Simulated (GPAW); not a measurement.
**Optical response of BN (Qingsongite)**

Wanted: where BN (Qingsongite) starts to absorb, how strongly, and its refractive index.

Main program and level: GPAW 26.7.0; DFT, PBE, plane-wave PAW (GPAW data sets), scalar-relativistic, RPA, optical limit.

Report form: the programs' logs are mostly left out.

## (1) Starting point

The structure is cubic, space group F-43m (No. 216). The conventional cell has a = 3.615 Å, b = 3.615 Å, c = 3.615 Å, α = 90.00°, β = 90.00°, γ = 90.00°. N has 4 B at 1.57 Å nearest. B has 4 N at 1.57 Å nearest. Farther neighbours and most contacts between anions are not listed.

## (2) Ground state

The self-consistent density comes first; it also tells whether there is a gap, which decides the occupations and the need for a Drude term.

This step: DFT, PBE, plane-wave PAW (GPAW data sets), scalar-relativistic, ground state (GPAW 26.7.0).

gs.py reads:

```python
from ase import Atoms
from ase.dft.bandgap import bandgap
from gpaw import GPAW, PW, FermiDirac

atoms = Atoms(['N', 'B'],
              cell=[[0.000000000000, 1.807500000000, 1.807500000000],
                    [1.807500000000, 0.000000000000, 1.807500000000],
                    [1.807500000000, 1.807500000000, 0.000000000000]],
              scaled_positions=[[0.750000000000, 0.750000000000, 0.750000000000],
                                [0.000000000000, 0.000000000000, 0.000000000000]],
              pbc=[True, True, True])
atoms.calc = GPAW(mode=PW(500), xc='PBE', kpts={'size': (13, 13, 13), 'gamma': True},
                  occupations=FermiDirac(0.05), maxiter=150, txt='gs.txt')
print('energy (eV)', atoms.get_potential_energy())
print('Fermi level (eV)', atoms.calc.get_fermi_level())
print('valence electrons', atoms.calc.get_number_of_electrons())
print('gap (eV)', bandgap(atoms.calc, output=None)[0])
print('direct gap (eV)', bandgap(atoms.calc, direct=True, output=None)[0])
atoms.calc.write('gs.gpw')
```

Command:

```console
$ OMP_NUM_THREADS=1 python gs.py
```

Elapsed: 11 s, on 1 thread of Arm Neoverse N1, shared host; peak memory 0.12 GiB.

Numbers from this step:

```
energy                 : -16.89 eV
Fermi energy           : 12.34 eV
gap on the k-mesh      : 4.476 eV
direct gap on the mesh : 8.795 eV
electrons              : 8
```

There is a gap, 4.48 eV on this mesh (points off the mesh can give less), so no carriers' term is needed.

## (3) Bands for the response

At the fixed density, many empty bands are solved on the mesh of the response, since the spectrum sums over them.

This step: DFT, PBE, plane-wave PAW (GPAW data sets), scalar-relativistic, bands at fixed density (GPAW 26.7.0).

nscf.py reads:

```python
from ase.dft.bandgap import bandgap
from gpaw import GPAW, FermiDirac

calc = GPAW('gs.gpw').fixed_density(kpts={'size': (22, 22, 22), 'gamma': True}, nbands=24, convergence={'bands': 18},
                                    occupations=FermiDirac(0.001), txt='nscf.txt')
print('gap (eV)', bandgap(calc, output=None)[0])
print('direct gap (eV)', bandgap(calc, direct=True, output=None)[0])
print('top band over the Fermi level (eV)', min(calc.get_eigenvalues(kpt=k)[17] for k in range(len(calc.get_ibz_k_points()))) - calc.get_fermi_level())
calc.write('full.gpw', mode='all')
```

Command:

```console
$ OMP_NUM_THREADS=1 python nscf.py
```

Run time: 63 s. Hardware: 1 thread; peak memory 0.19 GiB.

Numbers from this step:

```
gap on the k-mesh : 4.401 eV
```

## (4) Dielectric function, RPA

Local fields let the induced charge screen the field inside the cell, which as a rule lowers ε, most along directions where the density is uneven.

This step: DFT, PBE, plane-wave PAW (GPAW data sets), scalar-relativistic, RPA, optical limit (GPAW 26.7.0).

df.py reads:

```python
from gpaw.response.df import DielectricFunction

df = DielectricFunction('full.gpw', frequencies={'type': 'nonlinear', 'domega0': 0.03, 'omega2': 8},
                        ecut=60,
                        eta=0.2,
                        nbands=18,
                        txt='df.txt')
for direction in ['x']:
    df.get_dielectric_function(xc='RPA', direction=direction, filename=f'df_{direction}.csv')
```

Command:

```console
$ OMP_NUM_THREADS=1 python df.py
```

Run time: 11 s. Hardware: 1 thread; peak memory 0.21 GiB.

Numbers from this step:

```
electronic dielectric constant ε∞, mean over x, y and z (by symmetry where fewer were run) : 4.532
main peak of Im epsilon, first axis                                                        : 12.04 eV
```

Some rows of df_x.csv (energy; Re and Im without local fields; Re and Im with them):

```text
0.000000, 4.723635, -0.000000, 4.531995, -0.000000
0.619237, 4.732930, 0.006029, 4.540629, 0.005600
1.279498, 4.763699, 0.012697, 4.569204, 0.011790
1.984998, 4.821788, 0.020413, 4.623132, 0.018946
2.740552, 4.916092, 0.029833, 4.710630, 0.027670
3.551683, 5.060786, 0.042099, 4.844765, 0.039005
4.424758, 5.279942, 0.059401, 5.047658, 0.054948
5.367152, 5.618296, 0.086515, 5.360284, 0.079839
6.387465, 6.171244, 0.136154, 5.869623, 0.125171
7.495775, 7.198044, 0.257238, 6.810479, 0.234848
8.703980, 9.947302, 1.152054, 9.301034, 1.027047
10.026223, 9.976747, 7.357943, 9.492656, 6.652563
11.479449, 7.198574, 12.364438, 7.027047, 11.235095
13.084136, -2.443649, 7.948097, -1.921982, 7.679983
14.865263, -2.499455, 6.041900, -1.862404, 5.878917
16.853625, -2.649152, 3.107507, -2.416380, 3.259954
19.087623, -1.550241, 1.414141, -1.459485, 1.474656
21.615770, -0.600621, 1.111176, -0.526478, 1.125634
24.500258, -0.355403, 0.854564, -0.299866, 0.874200
27.822136, -0.020700, 0.570208, 0.022798, 0.583330
31.689054, 0.133030, 0.517587, 0.152148, 0.517346
```

Values under the direct gap are tails of Lorentzian lines. The Im ε, E ∥ x by photon energy; read off at these points:

photon energy (eV), Im ε, E ∥ x and a bar:
```
        0        0.0 
        2        0.0 
        4        0.0 
        6        0.1 
        8        0.4 #
       10        6.6 ##############
       12       13.8 ##############################
       14        5.2 ###########
       16        3.9 ########
       18        2.1 #####
       20        1.2 ###
       22        1.1 ##
       24        0.9 ##
       26        0.6 #
       28        0.6 #
       30        0.5 #
       32        0.5 #
       34        0.5 #
       36        0.3 #
```

The Re ε, E ∥ x by photon energy:

| photon energy (eV) | Re ε, E ∥ x |
| --- | --- |
| 0 | 4.53 |
| 1 | 4.55 |
| 2 | 4.62 |
| 3 | 4.75 |
| 4 | 4.94 |
| 5 | 5.22 |
| 6 | 5.65 |
| 7 | 6.32 |
| 8 | 7.52 |
| 9 | 10.1 |
| 10 | 9.55 |
| 11 | 8.34 |
| 12 | 2.93 |
| 13 | -2.13 |
| 14 | -1.67 |
| 15 | -2.08 |
| 16 | -2.27 |
| 17 | -2.42 |
| 18 | -1.69 |
| 19 | -1.50 |
| 20 | -0.998 |
| 21 | -0.598 |
| 22 | -0.451 |
| 23 | -0.434 |
| 24 | -0.379 |
| 25 | -0.366 |
| 26 | -0.227 |
| 27 | -0.0496 |
| 28 | 0.0269 |
| 29 | 0.114 |
| 30 | 0.109 |
| 31 | 0.207 |
| 32 | 0.143 |
| 33 | 0.279 |
| 34 | 0.250 |
| 35 | 0.189 |
| 36 | 0.161 |

Values under the direct gap are tails of Lorentzian lines. The Im ε, E ∥ x by photon energy; read off at these points:

| photon energy (eV) | without local fields | with local fields |
| --- | --- | --- |
| 0.0 | 0 | 0 |
| 2.0 | 0.0206 | 0.0191 |
| 4.0 | 0.0503 | 0.0466 |
| 6.0 | 0.114 | 0.105 |
| 8.0 | 0.388 | 0.352 |
| 10.0 | 7.33 | 6.62 |
| 12.0 | 15.1 | 13.8 |
| 14.0 | 5.38 | 5.23 |
| 14.6 | 6.57 | 6.19 |
| 16.0 | 3.78 | 3.91 |
| 18.0 | 2.07 | 2.14 |
| 20.0 | 1.16 | 1.20 |
| 22.0 | 1.12 | 1.13 |
| 24.0 | 0.839 | 0.870 |
| 26.0 | 0.601 | 0.628 |
| 28.0 | 0.555 | 0.572 |
| 30.0 | 0.510 | 0.517 |
| 32.0 | 0.473 | 0.470 |
| 34.0 | 0.476 | 0.494 |
| 36.0 | 0.279 | 0.293 |

Reflectivity at normal incidence, E ∥ x against photon energy; read off at these points:

| photon energy (eV) | reflectivity at normal incidence, E ∥ x (%) |
| --- | --- |
| 0.0 | 13.0 |
| 1.0 | 13.1 |
| 2.0 | 13.3 |
| 3.0 | 13.8 |
| 4.0 | 14.4 |
| 5.0 | 15.3 |
| 6.0 | 16.6 |
| 7.0 | 18.6 |
| 8.0 | 21.7 |
| 9.0 | 27.7 |
| 10.0 | 32.0 |
| 11.0 | 35.2 |
| 12.0 | 44.3 |
| 12.8 | 47.2 |
| 13.0 | 45.1 |
| 14.0 | 40.3 |
| 15.0 | 42.9 |
| 16.0 | 44.5 |
| 17.0 | 48.4 |
| 17.2 | 48.9 |
| 18.0 | 44.3 |
| 18.7 | 47.3 |
| 19.0 | 47.0 |
| 20.0 | 41.4 |
| 21.0 | 30.9 |
| 22.0 | 28.3 |
| 23.0 | 27.5 |
| 23.6 | 32.2 |
| 24.0 | 29.2 |
| 25.0 | 29.0 |
| 25.4 | 30.4 |
| 26.0 | 27.9 |
| 27.0 | 21.3 |
| 28.0 | 17.9 |
| 29.0 | 14.7 |
| 30.0 | 15.0 |
| 31.0 | 11.5 |
| 32.0 | 14.0 |
| 33.0 | 9.17 |
| 34.0 | 10.1 |
| 35.0 | 12.3 |
| 36.0 | 14.5 |

The loss function −Im 1/ε at q → 0, E ∥ x has structure finer than the step of the table below, so its rows give means over 1 eV, whole bins alone (the curve runs from 0 to 36 eV). Peaks (eV: height): 32.3: 2.09.

Values under the direct gap are tails of Lorentzian lines. Table of loss function −Im 1/ε at q → 0, E ∥ x by energy loss; means over each step:

| energy loss (eV) | loss function −Im 1/ε at q → 0, E ∥ x |
| --- | --- |
| 1 | 4.4e-4 |
| 2 | 8.9e-4 |
| 3 | 0.00138 |
| 4 | 0.00191 |
| 5 | 0.00253 |
| 6 | 0.00329 |
| 7 | 0.00434 |
| 8 | 0.00643 |
| 9 | 0.0193 |
| 10 | 0.0464 |
| 11 | 0.0608 |
| 12 | 0.0725 |
| 13 | 0.114 |
| 14 | 0.160 |
| 15 | 0.157 |
| 16 | 0.194 |
| 17 | 0.212 |
| 18 | 0.278 |
| 19 | 0.340 |
| 20 | 0.507 |
| 21 | 0.668 |
| 22 | 0.757 |
| 23 | 0.763 |
| 24 | 0.937 |
| 25 | 1.04 |
| 26 | 1.41 |
| 27 | 1.74 |
| 28 | 1.75 |
| 29 | 1.78 |
| 30 | 1.82 |
| 31 | 1.71 |
| 32 | 1.92 |
| 33 | 1.70 |
| 34 | 1.64 |
| 35 | 1.99 |

Optical constants at common wavelengths, from n + ik = √ε:

| wavelength (nm) | n | k | R (%) | 1/α |
| --- | --- | --- | --- | --- |
| 1550 | 2.13 | 0.002 | 13.1 | 72 µm |
| 633 | 2.15 | 0.004 | 13.3 | 12 µm |
| 450 | 2.17 | 0.006 | 13.6 | 5.6 µm |
| 405 | 2.18 | 0.007 | 13.8 | 4.4 µm |
| 365 | 2.19 | 0.008 | 14.0 | 3.5 µm |
| 308 | 2.22 | 0.011 | 14.4 | 2.3 µm |
| 248 | 2.29 | 0.015 | 15.3 | 1.3 µm |

Below the direct gap, k and the depth come from the tails of the Lorentzian lines, not from transitions.

## (5) Summary of results

- electronic dielectric constant ε∞, mean over x, y and z (by symmetry where fewer were run) (RPA): 4.53
- main peak of Im epsilon, first axis: 12.0 eV

In words: At this level (PBE, RPA) BN has ε∞ = 4.53 and n = 2.13 at 1550 nm, and Im ε peaks at 12.0 eV. On the mesh the gap is 4.40 eV and the least direct gap 8.79 eV, so on this mesh the band edges lie at different points. Local fields change the static value along x from 4.72 to 4.53 (-4 %). Distinct maxima of Im ε, read by a parabola through the highest points, lie at 12.04 eV (14) and 14.60 eV (6.2). Excitons and phonon-assisted transitions are missing; PBE gaps are as a rule too small, which pulls the onset down and ε∞ up. The sum runs over mesh points, so small or evenly spaced maxima can still be ripples of the mesh.

[Machine, clock and banner lines and Python warnings are left out of the logs.]

[Logs are printed without paths, hosts, clocks, repeated set-up lines and the standing remarks that a program may print on its own settings, such as how far it seeks lower states.]

[Hosts, paths, dates, database ids (printed as entryN), source tags and the programs' standing remarks are cut or masked in the printed files.]
